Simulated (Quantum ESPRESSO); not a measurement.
# Energy-loss spectra of NaCl at finite momentum

What would EELS show for NaCl at finite q? The cell comes from an older database entry, whose edges can differ from later determinations, mostly by under a per cent.

Main program and level: Quantum ESPRESSO 7.5; DFT, PBE, plane waves with norm-conserving potentials (PseudoDojo), scalar-relativistic, Liouville-Lanczos linear response at finite momentum transfer.

The database entry behind the starting cell differs from later determinations by our own check (an axis about 0.4 % short against later determinations), so it need not match the best structure at ambient conditions.

**1. Set-up**

Symmetry: Fm-3m, No. 225, cubic system. The conventional cell has a = 5.620 Å, b = 5.620 Å, c = 5.620 Å, α = 90.00°, β = 90.00°, γ = 90.00°. Nearest to Cl lie 6 Na at 2.81 Å. Nearest to Na lie 6 Cl at 2.81 Å. Farther neighbours and most contacts between anions are not listed.

**2. Ground state**

The self-consistent density comes first; it also tells whether there is a gap, which decides the occupations and the need for a Drude term.

This step: DFT, PBE, plane waves with norm-conserving potentials (PseudoDojo), scalar-relativistic, ground state (Quantum ESPRESSO 7.5).

scf.in reads:

```
&control
  calculation = 'scf'
  prefix = 'x'
  outdir = './tmp'
  pseudo_dir = './'
  verbosity = 'high'
/
&system
  ibrav = 0
  nat = 2
  ntyp = 2
  ecutwfc = 90
  occupations = 'smearing'
  smearing = 'fd'
  degauss = 0.003675
  nbnd = 12
/
&electrons
  conv_thr = 1e-09
  electron_maxstep = 100
/
ATOMIC_SPECIES
  Cl 1.0 Cl.upf
  Na 1.0 Na.upf
CELL_PARAMETERS angstrom
  0.000000000000 2.810000000000 2.810000000000
  2.810000000000 0.000000000000 2.810000000000
  2.810000000000 2.810000000000 0.000000000000
ATOMIC_POSITIONS crystal
  Cl 0.500000000000 0.500000000000 0.500000000000
  Na 0.000000000000 0.000000000000 0.000000000000
K_POINTS automatic
  7 7 7 0 0 0
```

Run with:

```console
$ mpirun -n 4 pw.x -nk 4 -in scf.in
```

What it wrote:

```text
for quantum simulation of materials; please cite

     using ibrav=0 with symmetry is DISCOURAGED, use correct ibrav instead

     G-vector sticks info
     --------------------
     sticks:   dense  smooth     PW     G-vecs:    dense   smooth      PW
     Sum        1393    1393    409                34621    34621    5329

     Using Slab Decomposition

     bravais-lattice index     =            0
     lattice parameter (alat)  =       7.5097  a.u.
[...]
hartree contribution      =      41.26413668 Ry
     xc contribution           =     -22.84144338 Ry
     ewald contribution        =     -69.05088543 Ry

     convergence has been achieved in   8 iterations

     XML data file, charge density, pseudopotentials, collected wavefunctions

                                        0.00s GPU  (     177 calls)

=------------------------------------------------------------------------------=
   JOB DONE.
=------------------------------------------------------------------------------=
[key lines of the parts left out:]
!    total energy              =    -124.49261989 Ry
the Fermi energy is     3.9763 ev
```

Run time: 4.2 s. Hardware: 4 MPI ranks of Arm Neoverse V2, shared host; peak memory 0.07 GiB.

Numbers from this step:

```
total energy           : -124.5 Ry
gap on the k-mesh      : 5.150 eV
direct gap on the mesh : 5.150 eV
```

There is a gap, 5.15 eV on this mesh (points off the mesh can give less).

**3. Ground state with the final occupations**

The ground state once more, with the occupations that the first run showed to fit.

scf.in: that of step 2 with these lines changed.

```diff
@@ -12,6 +12,3 @@
   ecutwfc = 90
-  occupations = 'smearing'
-  smearing = 'fd'
-  degauss = 0.003675
-  nbnd = 12
+  occupations = 'fixed'
 /
```

Run with:

```console
$ mpirun -n 4 pw.x -nk 4 -in scf.in
```

What it wrote:

```text
[banner, memory and clock lines left out]

     using ibrav=0 with symmetry is DISCOURAGED, use correct ibrav instead

     G-vector sticks info

     bravais-lattice index     =            0
     lattice parameter (alat)  =       7.5097  a.u.
     unit-cell volume          =     299.4646 (a.u.)^3
     number of atoms/cell      =            2
     number of atomic types    =            2
     number of electrons       =        16.00
     number of Kohn-Sham states=            8
[...]
!    total energy              =    -124.49261989 Ry
     estimated scf accuracy    <          2.8E-10 Ry

     The total energy is the sum of the following terms:
     one-electron contribution =     -73.86441429 Ry
     hartree contribution      =      41.26411552 Ry
     xc contribution           =     -22.84143570 Ry
     ewald contribution        =     -69.05088543 Ry

     convergence has been achieved in  10 iterations

     XML data file, charge density, pseudopotentials, collected wavefunctions

                                        0.00s GPU  (     169 calls)
```

Elapsed: 3.5 s, on 4 MPI ranks; peak memory 0.08 GiB.

**4. Loss function, TDDFT**

At finite momentum transfer the loss function −Im 1/ε shows plasmons and single-particle transitions.

This step: DFT, PBE, plane waves with norm-conserving potentials (PseudoDojo), scalar-relativistic, Liouville-Lanczos linear response at finite momentum transfer (Quantum ESPRESSO 7.5).

eels.in reads:

```
&lr_input
  prefix = 'x'
  outdir = './tmp'
  restart = .false.
/
&lr_control
  calculator = 'lanczos'
  itermax = 300
  q1 = 0.18974
  q2 = 0.0
  q3 = 0.0
  approximation = 'TDDFT'
  pseudo_hermitian = .true.
/
```

spectrum.in reads:

```
&lr_input
  prefix = 'x'
  outdir = './tmp'
  eels = .true.
  itermax0 = 300
  itermax = 20000
  extrapolation = 'osc'
  epsil = 0.02205
  units = 1
  start = 0.0
  end = 40
  increment = 0.08
/
```

Run with:

```console
$ mpirun -n 4 turbo_eels.x -nk 4 -in eels.in
$ turbo_spectrum.x -in spectrum.in
```

What it wrote:

```text
[banner, memory and clock lines left out]

     IMPORTANT: XC functional enforced from input :
     Exchange-correlation= PBE
                           (   1   4   3   4   0   0   0)
     Any further DFT definition will be discarded

     G-vector sticks info

     I. Timrov, N. Vast, R. Gebauer, and S. Baroni,
     Electron energy loss and inelastic x-ray scattering cross sections
     from time-dependent density-functional perturbation theory
     Phys. Rev. B 88, 064301 (2013); ibid. 91, 139901 (2015).

     I. Timrov, N. Vast, R. Gebauer, and S. Baroni,
     to time-dependent density-functional perturbation theory
     Comp. Phys. Commun. 196, 460 (2015).

     O. Motornyi, N. Vast, I. Timrov, O. Baseggio, S. Baroni, and A. Dal Corso
     Electron energy loss spectroscopy of bulk gold with ultrasoft
     pseudopotentials and the Liouville-Lanczos method
     Phys. Rev. B  102, 035156 (2020).

     Using the TDDFT approximation

     Transferred momentum: q = (   0.18974   0.00000   0.00000  ) in units 2*pi/a

     G-vector sticks info

     bravais-lattice index     =            0
     lattice parameter (alat)  =       7.5097  a.u.
     unit-cell volume          =     299.4646 (a.u.)^3
     number of atoms/cell      =            2
     number of atomic types    =            2
     number of electrons       =        16.00
     number of Kohn-Sham states=            8
     kinetic-energy cutoff     =      90.0000  Ry
     charge density cutoff     =     360.0000  Ry
     Exchange-correlation= PBE
                           (   1   4   3   4   0   0   0)

     celldm(1)=   7.509658  celldm(2)=   0.000000  celldm(3)=   0.000000
     celldm(4)=   0.000000  celldm(5)=   0.000000  celldm(6)=   0.000000

     crystal axes: (cart. coord. in units of alat)
               a(1) = (   0.000000   0.707107   0.707107 )
               a(2) = (   0.707107   0.000000   0.707107 )
               a(3) = (   0.707107   0.707107   0.000000 )

     reciprocal axes: (cart. coord. in units 2 pi/alat)
               b(1) = ( -0.707107  0.707107  0.707107 )
               b(2) = (  0.707107 -0.707107  0.707107 )
               b(3) = (  0.707107  0.707107 -0.707107 )

     ./Cl.upf
     Pseudo is Norm-conserving + core correction, Zval =  7.0
     Generated using ONCVPSP code by D. R. Hamann
     Using radial grid of 1028 points,  6 beta functions with:
                l(1) =   0
                l(2) =   0
                l(3) =   1
                l(4) =   1
                l(5) =   2
                l(6) =   2

     ./Na.upf
     Pseudo is Norm-conserving, Zval =  9.0
     Generated using ONCVPSP code by D. R. Hamann
     Using radial grid of 1992 points,  4 beta functions with:
                l(1) =   0
                l(2) =   0
                l(3) =   1
                l(4) =   1

     atomic species   valence    mass     pseudopotential
     Cl                7.00     1.00000     Cl( 1.00)
     Na                9.00     1.00000     Na( 1.00)

     48 Sym. Ops., with inversion, found

   Cartesian axes

     site n.     atom                  positions (alat units)
         1        Cl     tau(   1) = (   0.7071068   0.7071068   0.7071068  )
         2        Na     tau(   2) = (   0.0000000   0.0000000   0.0000000  )

     number of k points=   140

     Number of k-points >= 100: set verbosity='high' to print them.

     Dense  grid:    34621 G-vectors     FFT dimensions: (  45,  45,  45)

     The potential is recalculated from file :

     Starting wfcs are    9 atomic wfcs

     Band Structure Calculation
     Davidson diagonalization with overlap

     ethr =  1.00E-11,  avg # of iterations = 11.0

     End of band structure calculation

     Number of k-points >= 100: set verbosity='high' to print the bands.

     highest occupied level (ev):     1.1412

     XML data file, pseudopotentials, collected wavefunctions

     bravais-lattice index     =            0
     lattice parameter (a_0)   =       7.5097  a.u.
     unit-cell volume          =     299.4646 (a.u.)^3
     number of atoms/cell      =            2
     number of atomic types    =            2
     kinetic-energy cut-off    =      90.0000  Ry
     charge density cut-off    =     360.0000  Ry
     Exchange-correlation= PBE
                           (   1   4   3   4   0   0   0)

     celldm(1)=    7.50966  celldm(2)=    0.00000  celldm(3)=    0.00000
     celldm(4)=    0.00000  celldm(5)=    0.00000  celldm(6)=    0.00000

     crystal axes: (cart. coord. in units of a_0)
               a(1) = (  0.0000  0.7071  0.7071 )
               a(2) = (  0.7071  0.0000  0.7071 )
               a(3) = (  0.7071  0.7071  0.0000 )

     reciprocal axes: (cart. coord. in units 2 pi/a_0)
               b(1) = ( -0.7071  0.7071  0.7071 )
               b(2) = (  0.7071 -0.7071  0.7071 )
               b(3) = (  0.7071  0.7071 -0.7071 )

     Atoms inside the unit cell:

   Cartesian axes

     site n.  atom      mass           positions (a_0 units)
        1     Cl      1.0000   tau( 1) = (    0.70711    0.70711    0.70711  )
        2     Na      1.0000   tau( 2) = (    0.00000    0.00000    0.00000  )

      8 Sym.Ops. (no q -> -q+G )

                                    s                        frac. trans.

      isym =  1     identity

 cryst.   s( 1) = (     1          0          0      )
                  (     0          1          0      )
                  (     0          0          1      )

 cart.    s( 1) = (  1.0000000 -0.0000000  0.0000000 )
                  ( -0.0000000  1.0000000  0.0000000 )
                  ( -0.0000000  0.0000000  1.0000000 )

 cryst.   s( 2) = (    -1          0          0      )
                  (    -1          0          1      )
                  (    -1          1          0      )

 cart.    s( 2) = (  1.0000000  0.0000000 -0.0000000 )
                  ( -0.0000000 -1.0000000 -0.0000000 )
                  ( -0.0000000 -0.0000000 -1.0000000 )

 cryst.   s( 3) = (     0         -1          1      )
                  (     0          0          1      )
                  (    -1          0          1      )

 cart.    s( 3) = (  1.0000000 -0.0000000 -0.0000000 )
                  ( -0.0000000 -0.0000000  1.0000000 )
                  ( -0.0000000 -1.0000000  0.0000000 )

 cryst.   s( 4) = (     0          1         -1      )
                  (    -1          1          0      )
                  (     0          1          0      )

 cart.    s( 4) = (  1.0000000  0.0000000  0.0000000 )
                  ( -0.0000000  0.0000000 -1.0000000 )
                  ( -0.0000000  1.0000000 -0.0000000 )

 cryst.   s( 5) = (     0         -1          1      )
[...]
cart.    s( 5) = (  1.0000000 -0.0000000 -0.0000000 )
[...]
cryst.   s( 6) = (     0          1         -1      )
[...]
cart.    s( 6) = (  1.0000000  0.0000000  0.0000000 )
[...]
cryst.   s( 7) = (    -1          0          0      )
                  (    -1          1          0      )
                  (    -1          0          1      )

 cart.    s( 7) = (  1.0000000 -0.0000000  0.0000000 )
                  ( -0.0000000 -0.0000000 -1.0000000 )
                  ( -0.0000000 -1.0000000 -0.0000000 )

 cryst.   s( 8) = (     1          0          0      )
                  (     0          0          1      )
                  (     0          1          0      )

 cart.    s( 8) = (  1.0000000  0.0000000 -0.0000000 )
                  ( -0.0000000  0.0000000  1.0000000 )
                  ( -0.0000000  1.0000000  0.0000000 )

     G cutoff =  514.2605  (  34621 G-vectors)     FFT grid: ( 45, 45, 45)
     number of k points=   140
                       cart. coord. in units 2pi/a_0
        k(    1) = (   0.0000000   0.0000000   0.0000000), wk =   0.0058309
        k(    2) = (   0.1897400   0.0000000   0.0000000), wk =   0.0000000
        k(    3) = (   0.1010153   0.1010153  -0.1010153), wk =   0.0233236
        k(    4) = (   0.2907553   0.1010153  -0.1010153), wk =   0.0000000
        k(    5) = (   0.2020305   0.2020305  -0.2020305), wk =   0.0233236
        k(    6) = (   0.3917705   0.2020305  -0.2020305), wk =   0.0000000
        k(    7) = (   0.3030458   0.3030458  -0.3030458), wk =   0.0233236
        k(    8) = (   0.4927858   0.3030458  -0.3030458), wk =   0.0000000
        k(    9) = (   0.2020305  -0.0000000   0.0000000), wk =   0.0058309
        k(   10) = (   0.3917705  -0.0000000   0.0000000), wk =   0.0000000
        k(   11) = (   0.3030458   0.1010153  -0.1010153), wk =   0.0233236
        k(   12) = (   0.4927858   0.1010153  -0.1010153), wk =   0.0000000
        k(   13) = (   0.4040610   0.2020305  -0.2020305), wk =   0.0233236
        k(   14) = (   0.5938010   0.2020305  -0.2020305), wk =   0.0000000
        k(   15) = (  -0.2020305  -0.4040610   0.4040610), wk =   0.0233236
        k(   16) = (  -0.0122905  -0.4040610   0.4040610), wk =   0.0000000
[...]
k(  133) = (   0.6060915   0.4040610   0.0000000), wk =   0.0233236
        k(  134) = (   0.7958315   0.4040610   0.0000000), wk =   0.0000000
        k(  135) = (  -0.6060915   0.4040610   0.0000000), wk =   0.0233236
        k(  136) = (  -0.4163515   0.4040610   0.0000000), wk =   0.0000000
        k(  137) = (  -0.4040610   0.6060915  -0.0000000), wk =   0.0233236
        k(  138) = (  -0.2143210   0.6060915  -0.0000000), wk =   0.0000000
        k(  139) = (   0.4040610   0.6060915   0.0000000), wk =   0.0233236
        k(  140) = (   0.5938010   0.6060915   0.0000000), wk =   0.0000000

     ./Cl.upf
     Pseudo is Norm-conserving + core correction, Zval =  7.0
     Generated using ONCVPSP code by D. R. Hamann
     Using radial grid of 1028 points,  6 beta functions with:
                l(1) =   0
                l(2) =   0
                l(3) =   1
                l(4) =   1
                l(5) =   2
                l(6) =   2

     ./Na.upf
     Pseudo is Norm-conserving, Zval =  9.0
     Generated using ONCVPSP code by D. R. Hamann
     Using radial grid of 1992 points,  4 beta functions with:
                l(1) =   0
                l(2) =   0
                l(3) =   1
                l(4) =   1

     LANCZOS LINEAR-RESPONSE SPECTRUM CALCULATION

     Using the pseudo-Hermitian Lanczos algorithm

     Number of Lanczos iterations =    300

     Lanczos iteration:      1
     alpha(00000001)=  0.000000
     beta (00000001)=  0.465175
     gamma(00000001)=  0.465175
     z1=       1  0.000000000000000E+00  0.000000000000000E+00

     Lanczos iteration:      2
     alpha(00000002)=  0.000000
     beta (00000002)= 12.587384
     gamma(00000002)= 12.587384
     z1=       1  0.369556320015371E-01 -0.749763068664701E-18

     Lanczos iteration:      3
     alpha(00000003)=  0.000000
     beta (00000003)= 29.099629
     gamma(00000003)= 29.099629
     z1=       1  0.000000000000000E+00  0.000000000000000E+00

     Lanczos iteration:      4
     alpha(00000004)=  0.000000
     beta (00000004)= 31.854281
     gamma(00000004)= 31.854281
     z1=       1 -0.337598324653453E-01  0.150417376866014E-14

     Lanczos iteration:      5
     alpha(00000005)=  0.000000
     beta (00000005)= 38.757772
     gamma(00000005)= 38.757772
     z1=       1  0.000000000000000E+00  0.000000000000000E+00

     Lanczos iteration:      6
     alpha(00000006)=  0.000000
     beta (00000006)= 44.441787
     gamma(00000006)= 44.441787
     z1=       1  0.294420179560048E-01 -0.236344452766990E-14

     Lanczos iteration:      7
     alpha(00000007)=  0.000000
     beta (00000007)= 50.532583
     gamma(00000007)= 50.532583
     z1=       1  0.000000000000000E+00  0.000000000000000E+00

     Lanczos iteration:      8
     alpha(00000008)=  0.000000
     beta (00000008)= 49.505593
     gamma(00000008)= 49.505593
     z1=       1 -0.300527900424467E-01  0.326984969113378E-14

     Lanczos iteration:      9
     alpha(00000009)=  0.000000
     beta (00000009)= 46.268551
     gamma(00000009)= 46.268551
     z1=       1  0.000000000000000E+00  0.000000000000000E+00

     Lanczos iteration:     10
     alpha(00000010)=  0.000000
     beta (00000010)= 43.576506
     gamma(00000010)= 43.576506
     z1=       1  0.319093744649370E-01 -0.449568685320553E-14

[... 280 further cycles ...]
     Lanczos iteration:    291
     alpha(00000291)=  0.000000
     beta (00000291)= 46.263623
     gamma(00000291)= 46.263623
     z1=       1  0.000000000000000E+00  0.000000000000000E+00

     Lanczos iteration:    292
     alpha(00000292)=  0.000000
     beta (00000292)= 47.167752
     gamma(00000292)= 47.167752
     z1=       1 -0.488064089448921E-02  0.552939441577663E-14

     Lanczos iteration:    293
     alpha(00000293)=  0.000000
     beta (00000293)= 46.169640
     gamma(00000293)= 46.169640
     z1=       1  0.000000000000000E+00  0.000000000000000E+00

     Lanczos iteration:    294
     alpha(00000294)=  0.000000
     beta (00000294)= 46.912802
     gamma(00000294)= 46.912802
     z1=       1  0.480332496254903E-02 -0.637741168896152E-14

     Lanczos iteration:    295
     alpha(00000295)=  0.000000
     beta (00000295)= 46.319677
     gamma(00000295)= 46.319677
     z1=       1  0.000000000000000E+00  0.000000000000000E+00

     Lanczos iteration:    296
     alpha(00000296)=  0.000000
     beta (00000296)= 47.150407
     gamma(00000296)= 47.150407
     z1=       1 -0.471869648320842E-02  0.718187518942409E-14

     Lanczos iteration:    297
     alpha(00000297)=  0.000000
     beta (00000297)= 46.405194
     gamma(00000297)= 46.405194
     z1=       1  0.000000000000000E+00  0.000000000000000E+00

     Lanczos iteration:    298
     alpha(00000298)=  0.000000
     beta (00000298)= 47.024884
     gamma(00000298)= 47.024884
     z1=       1  0.465651388444824E-02 -0.799919397899976E-14

     Lanczos iteration:    299
     alpha(00000299)=  0.000000
     beta (00000299)= 46.455884
     gamma(00000299)= 46.455884
     z1=       1  0.000000000000000E+00  0.000000000000000E+00

     Lanczos iteration:    300
     alpha(00000300)=  0.000000
     beta (00000300)= 46.914147
     gamma(00000300)= 46.914147
     z1=       1 -0.461102849120443E-02  0.882152263959543E-14
     End of Lanczos iterations

     Finished linear response calculation...

                                        0.00s GPU  (     150 calls)
                                        0.00s GPU  (    2700 calls)

     US routines

     EELS routines
                                        0.00s GPU  (     150 calls)
```

Elapsed: 2.4 min, on 4 MPI ranks; peak memory 0.18 GiB.

This step gave:

```
f-sum rule violated by                                    : 58.94 %
centre of weight of the strongest loss peak in the window : 17.67 eV
```

[end of part 1 of 2]

[Machine, clock, banner and «Message from routine» lines are left out of the logs.]

[Logs are printed without paths, hosts, clocks, repeated set-up lines and the standing remarks that a program may print on its own settings, such as how far it seeks lower states.]

[Hosts, paths, dates, database ids (printed as entryN), source tags and the programs' standing remarks are cut or masked in the printed files.]
